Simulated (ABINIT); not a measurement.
# Quasiparticle gap of KBr (Pm-3m) in ABINIT

Wanted: ground state, empty states, screening and self-energy for KBr (Pm-3m).

Program: ABINIT 10.8.3. Level of theory: LDA and many-body steps on it, plane waves. Results are calculated unless marked as measured.

Most raw output is cut from this account.

## (1) The structure

The structure is cubic, space group Pm-3m (No. 221). The conventional cell has a = 4.043 Å, b = 4.043 Å, c = 4.043 Å, α = 90.00°, β = 90.00°, γ = 90.00°. Nearest to K lie 8 Br at 3.50 Å. Nearest to Br lie 8 K at 3.50 Å. Farther neighbours and most contacts between anions are not listed.

The cell and positions are those that the Materials Project relaxed with its own functionals (PBE, PBE+U or r2SCAN), kept fixed. This is not the form that KBr usually takes at ambient conditions.

## (2) Ground state

This step: ABINIT 10.8.3; DFT, LDA, plane waves, norm-conserving pseudopotentials.

The ground-state density comes first.

run.abi

```
acell 3*1.0 Angstrom
rprim 
  4.043499000000 0.000000000000 0.000000000000
  0.000000000000 4.043499000000 0.000000000000
  0.000000000000 0.000000000000 4.043499000000
ntypat 2
znucl 19 35
natom 2
typat 1 2
xred 
  0.000000000000 0.000000000000 0.000000000000
  0.500000000000 0.500000000000 0.500000000000
pp_dirpath "pseudos"
pseudos "K.upf, Br.upf"
ecut 32
ngkpt 6 6 6
nshiftk 1
shiftk 0 0 0
kptopt 1
chksymbreak 0
nband 13
occopt 1
tolvrs 1e-10
nstep 60
prtwf 0
optforces 0
optstress 0
indata_prefix "in"
outdata_prefix "out"
tmpdata_prefix "tmp"
```

On the command line:

```console
> OMP_NUM_THREADS=1 mpirun -n 4 abinit run.abi > log
```

Elapsed: 8.3 s, on 4 MPI ranks of Intel Xeon 6975P-C (Granite Rapids), shared host; peak memory 0.35 GiB; 31 s of CPU time.

This step gave:

- total energy: -1247.0285 eV
- gap: 3.473 eV
- k of the valence top: 0.5, 0.5, 0
- k of the conduction bottom: 0, 0, 0
- least direct gap: 3.741 eV

The gap is indirect, with the least direct gap 0.27 eV higher.

## (3) Bands along the symmetry lines

The cheap functional maps the bands first; the places of the edges decide which points the dearer methods must see.

run.abi

```
acell 3*1.0 Angstrom
rprim 
  4.043499000000 0.000000000000 0.000000000000
  0.000000000000 4.043499000000 0.000000000000
  0.000000000000 0.000000000000 4.043499000000
ntypat 2
znucl 19 35
natom 2
typat 1 2
xred 
  0.000000000000 0.000000000000 0.000000000000
  0.500000000000 0.500000000000 0.500000000000
pp_dirpath "pseudos"
pseudos "K.upf, Br.upf"
ecut 32
iscf -2
irdden 1
kptopt 0
nkpt 50
kpt 
  0.00000000 0.00000000 0.00000000
  0.00000000 0.06250000 0.00000000
  0.00000000 0.12500000 0.00000000
  0.00000000 0.18750000 0.00000000
  0.00000000 0.25000000 0.00000000
  0.00000000 0.31250000 0.00000000
  0.00000000 0.37500000 0.00000000
  0.00000000 0.43750000 0.00000000
  0.00000000 0.50000000 0.00000000
  0.06250000 0.50000000 0.00000000
  0.12500000 0.50000000 0.00000000
  0.18750000 0.50000000 0.00000000
  0.25000000 0.50000000 0.00000000
  0.31250000 0.50000000 0.00000000
  0.37500000 0.50000000 0.00000000
  0.43750000 0.50000000 0.00000000
  0.50000000 0.50000000 0.00000000
  0.43750000 0.43750000 0.00000000
  0.37500000 0.37500000 0.00000000
  0.31250000 0.31250000 0.00000000
  0.25000000 0.25000000 0.00000000
  0.18750000 0.18750000 0.00000000
  0.12500000 0.12500000 0.00000000
  0.06250000 0.06250000 0.00000000
  0.00000000 0.00000000 0.00000000
  0.06250000 0.06250000 0.06250000
  0.12500000 0.12500000 0.12500000
  0.18750000 0.18750000 0.18750000
  0.25000000 0.25000000 0.25000000
  0.31250000 0.31250000 0.31250000
  0.37500000 0.37500000 0.37500000
  0.43750000 0.43750000 0.43750000
  0.50000000 0.50000000 0.50000000
  0.43750000 0.50000000 0.43750000
  0.37500000 0.50000000 0.37500000
  0.31250000 0.50000000 0.31250000
  0.25000000 0.50000000 0.25000000
  0.18750000 0.50000000 0.18750000
  0.12500000 0.50000000 0.12500000
  0.06250000 0.50000000 0.06250000
  0.00000000 0.50000000 0.00000000
  0.50000000 0.50000000 0.50000000
  0.50000000 0.50000000 0.43750000
  0.50000000 0.50000000 0.37500000
  0.50000000 0.50000000 0.31250000
  0.50000000 0.50000000 0.25000000
  0.50000000 0.50000000 0.18750000
  0.50000000 0.50000000 0.12500000
  0.50000000 0.50000000 0.06250000
  0.50000000 0.50000000 0.00000000
istwfk *1
nband 15
nbdbuf 2
tolwfr 1e-08
nstep 40
prtwf 0
prtvol 0
indata_prefix "in"
outdata_prefix "out"
tmpdata_prefix "tmp"
```

The job ended after 12 s (4 MPI ranks; peak memory 0.35 GiB; 46 s of CPU time).

Numbers from this step:

* gap: 3.473 eV
* k of the valence top: 0.5, 0.5, 0
* k of the conduction bottom: 0, 0, 0
* least direct gap: 3.741 eV

The gap is 3.473 eV, as in the run before at this level.

The electronic bands at the labelled points (eV, zero at the top of the highest filled band; v1 is the highest filled band, c1 the lowest empty one):

```
    point      v4     v3     v2     v1    c1    c2    c3    c4
        Γ  -11.94  -0.27  -0.27  -0.27  3.47  5.59  5.59  9.48
  halfway  -11.87  -1.29  -0.26  -0.26  4.70  6.06  6.70  9.34
        X  -11.79  -2.02  -0.24  -0.24  6.14  6.90  7.35  8.72
  halfway  -11.91  -1.74  -0.90  -0.13  5.87  6.38  8.00  8.49
        M  -11.90  -1.42  -1.42   0.00  4.91  6.24  7.86  7.86
  halfway  -11.85  -1.25  -0.94  -0.19  5.44  6.33  7.40  8.55
        Γ  -11.94  -0.27  -0.27  -0.27  3.47  5.59  5.59  9.48
  halfway  -11.87  -1.09  -0.93  -0.93  6.31  7.14  7.14  7.80
        R  -12.05  -1.46  -1.46  -1.46  7.11  7.11  7.11  9.17
  halfway  -11.97  -1.59  -0.92  -0.81  6.29  6.88  7.35  8.17
        X  -11.79  -2.02  -0.24  -0.24  6.14  6.90  7.35  8.72
jump to R  -12.05  -1.46  -1.46  -1.46  7.11  7.11  7.11  9.17
  halfway  -11.98  -1.44  -1.44  -0.82  5.78  7.43  7.43  7.77
        M  -11.90  -1.42  -1.42   0.00  4.91  6.24  7.86  7.86
```

## (4) Empty states on the mesh, 2×2×2 mesh, 39 bands

The sums over transitions need many empty states on a uniform mesh; this step solves for them.

run.abi

```
acell 3*1.0 Angstrom
rprim 
  4.043499000000 0.000000000000 0.000000000000
  0.000000000000 4.043499000000 0.000000000000
  0.000000000000 0.000000000000 4.043499000000
ntypat 2
znucl 19 35
natom 2
typat 1 2
xred 
  0.000000000000 0.000000000000 0.000000000000
  0.500000000000 0.500000000000 0.500000000000
pp_dirpath "pseudos"
pseudos "K.upf, Br.upf"
ecut 32
ngkpt 2 2 2
nshiftk 1
shiftk 0 0 0
kptopt 1
chksymbreak 0
iscf -2
irdden 1
istwfk *1
nband 39
nbdbuf 4
tolwfr 1e-09
nstep 60
prtvol 0
indata_prefix "in"
outdata_prefix "out"
tmpdata_prefix "tmp"
```

Elapsed: 4.6 s, on 4 MPI ranks; peak memory 0.32 GiB; 18 s of CPU time.

This step gave:

- gap: 3.473 eV
- k of the valence top: 0.5, 0.5, 0
- k of the conduction bottom: 0, 0, 0
- least direct gap: 3.741 eV
- k points computed: 4
- lowest point of the top converged band, above the valence top: 25.32 eV

On this mesh the gap is 3.473 eV.

## (5) Screening, 2×2×2 mesh, 35 bands, screening to 87.1 eV

The RPA dielectric matrix is built and inverted for each q.

This step: RPA screening on LDA, plane waves, norm-conserving pseudopotentials.

run.abi: that of step 4 with these lines changed.

```diff
@@ -20,10 +20,11 @@
 chksymbreak 0
-iscf -2
-irdden 1
 istwfk *1
-nband 39
-nbdbuf 4
-tolwfr 1e-09
-nstep 60
-prtvol 0
+occopt 1
+irdwfk 1
+optdriver 3
+nband 35
+ecuteps 3.2
+inclvkb 2
+awtr 1
+symchi 1
 indata_prefix "in"
```

Wall time 2.8 s (4 MPI ranks); peak memory 0.12 GiB.

This step gave:

| Item | Value |
| --- | --- |
| ε∞ with local fields, on this mesh, along the program's q direction | 3.760 |
| the same without local fields | 4.412 |
| plasma frequency | 18.27 eV |
| plane waves in the screening matrix | 123 |

Local fields lower ε∞ by 15 %. On a Γ-centred mesh this coarse the value itself is usually too large, while a short band sum pulls it down.

## (6) Self-energy, 2×2×2 mesh, 35 bands, screening to 87.1 eV

The self-energy is evaluated for the states that the input lists, and the levels follow from it, in one-shot runs by the linearised quasiparticle equation.

This step: G0W0 on LDA, plane waves, norm-conserving pseudopotentials.

run.abi: that of step 5 with these lines changed.

```diff
@@ -23,8 +23,17 @@
 irdwfk 1
-optdriver 3
+optdriver 4
 nband 35
+gwcalctyp 0
+ecutsigx 32
+symsigma 1
+nkptgw 2
+kptgw 
+  0.5000000000 0.5000000000 0.0000000000
+  0.0000000000 0.0000000000 0.0000000000
+bdgw 
+  6 10
+  6 11
 ecuteps 3.2
-inclvkb 2
-awtr 1
-symchi 1
+irdscr 1
+ppmodel 1
 indata_prefix "in"
```

Wall time 3 s (4 MPI ranks); peak memory 0.14 GiB; 11 s of CPU time.

Numbers from this step:

```
G0W0 gap on the points computed              : 5.693 eV
starting gap on the mesh                     : 3.473 eV
k of the valence top                         : 0.5, 0.5, 0
k of the conduction bottom                   : 0, 0, 0
Z at the valence top                         : 0.812
Z at the conduction bottom                   : 0.848
least direct G0W0 gap on the computed points : 5.995 eV
```

The gap on the mesh goes from 3.47 eV to 5.69 eV, a correction of +2.22 eV.

Limits: finite bands, cutoff and mesh; no spin-orbit coupling; coarse k mesh. v1 is the top filled band, c1 the lowest empty one. Levels before and after the correction, in eV, zero at the valence-band top of each column:

```
           conduction bottom  valence top
Kohn-Sham               3.47         0.00
     G0W0               5.69         0.00
```

```
                       level  energy (eV)
Kohn-Sham  (0.5 0.5 0) v3-v2       -1.420
Kohn-Sham     (0.5 0.5 0) v1        0.000
Kohn-Sham     (0.5 0.5 0) c1        4.912
Kohn-Sham     (0.5 0.5 0) c2        6.239
Kohn-Sham            Γ v3-v1       -0.268
Kohn-Sham               Γ c1        3.473
Kohn-Sham            Γ c2-c3        5.593
     G0W0  (0.5 0.5 0) v3-v2       -1.566
     G0W0     (0.5 0.5 0) v1        0.000
     G0W0     (0.5 0.5 0) c1        7.278
     G0W0     (0.5 0.5 0) c2        9.028
     G0W0            Γ v3-v1       -0.302
     G0W0               Γ c1        5.693
     G0W0            Γ c2-c3        8.231
```

## (7) Where the time went

Times are wall times on 4 MPI ranks of Intel Xeon 6975P-C (Granite Rapids), shared host, good to a factor of about two.

```
                          step   time  share  memory (GiB)
                  ground state  8.3 s   27 %          0.35
bands along the symmetry lines   12 s   39 %          0.35
      empty states on the mesh  4.6 s   15 %          0.32
                     screening  2.8 s    9 %          0.12
                   self-energy    3 s   10 %          0.14
```

## (8) What came out

| Quantity | Value |
| --- | --- |
| LDA gap | 3.47 eV, indirect |
| G0W0 gap on the mesh | 5.69 eV |
| GW settings | 2×2×2 mesh, 35 bands, screening to 87.1 eV, Godby-Needs plasmon pole |
| known limits | not at the basis limit; no spin-orbit coupling; coarse k mesh |

G0W0 moves the gap on the mesh from 3.47 eV to 5.69 eV (+2.22 eV), with Z of 0.81 and 0.85 at the edges. Local fields lower the RPA ε∞ on this mesh from 4.41 to 3.76; a Γ-centred mesh this coarse tends to raise both, most where the direct gap is narrow, while a short band sum lowers them. Only 2 of the mesh's irreducible points were corrected, so a valley elsewhere could overtake. Bands and cutoff are finite, so the gap is not at the basis limit. The miss can reach some tenths of an eV and take either sign; the mesh is an error of its own. In the G0W0 run levels were corrected at 2 k points alone, so a gap called «on the mesh» is the least over those, and an edge elsewhere would be missed. The 2×2×2 mesh is coarse for this cell, which bears on the long-range parts of exchange and screening. The many-body steps are scalar-relativistic: spin-orbit coupling is not in them.

[Paths, hosts, dates, memory and timing lines, banners, echoed tables and standing remarks are left out of the program output.]

[Logs are printed without paths, hosts, clocks, repeated set-up lines and the standing remarks that a program may print on its own settings, such as how far it seeks lower states.]

[Runs of the session that timed out or met a known fault of the program may be left out.]

[Hosts, paths, dates, database ids (printed as entryN), source tags and the programs' standing remarks are cut or masked in the printed files.]

[G0W0 gaps are taken among the corrected bands and points alone; a level outside them can change the order at an edge.]

[Where the unnamed code stands beside ABINIT at settings called matched, ABINIT's density can come from a denser mesh and the files from another edition; pairs whose starting gaps differed by over 0.03 eV were left out, so agreement reads better than it is.]
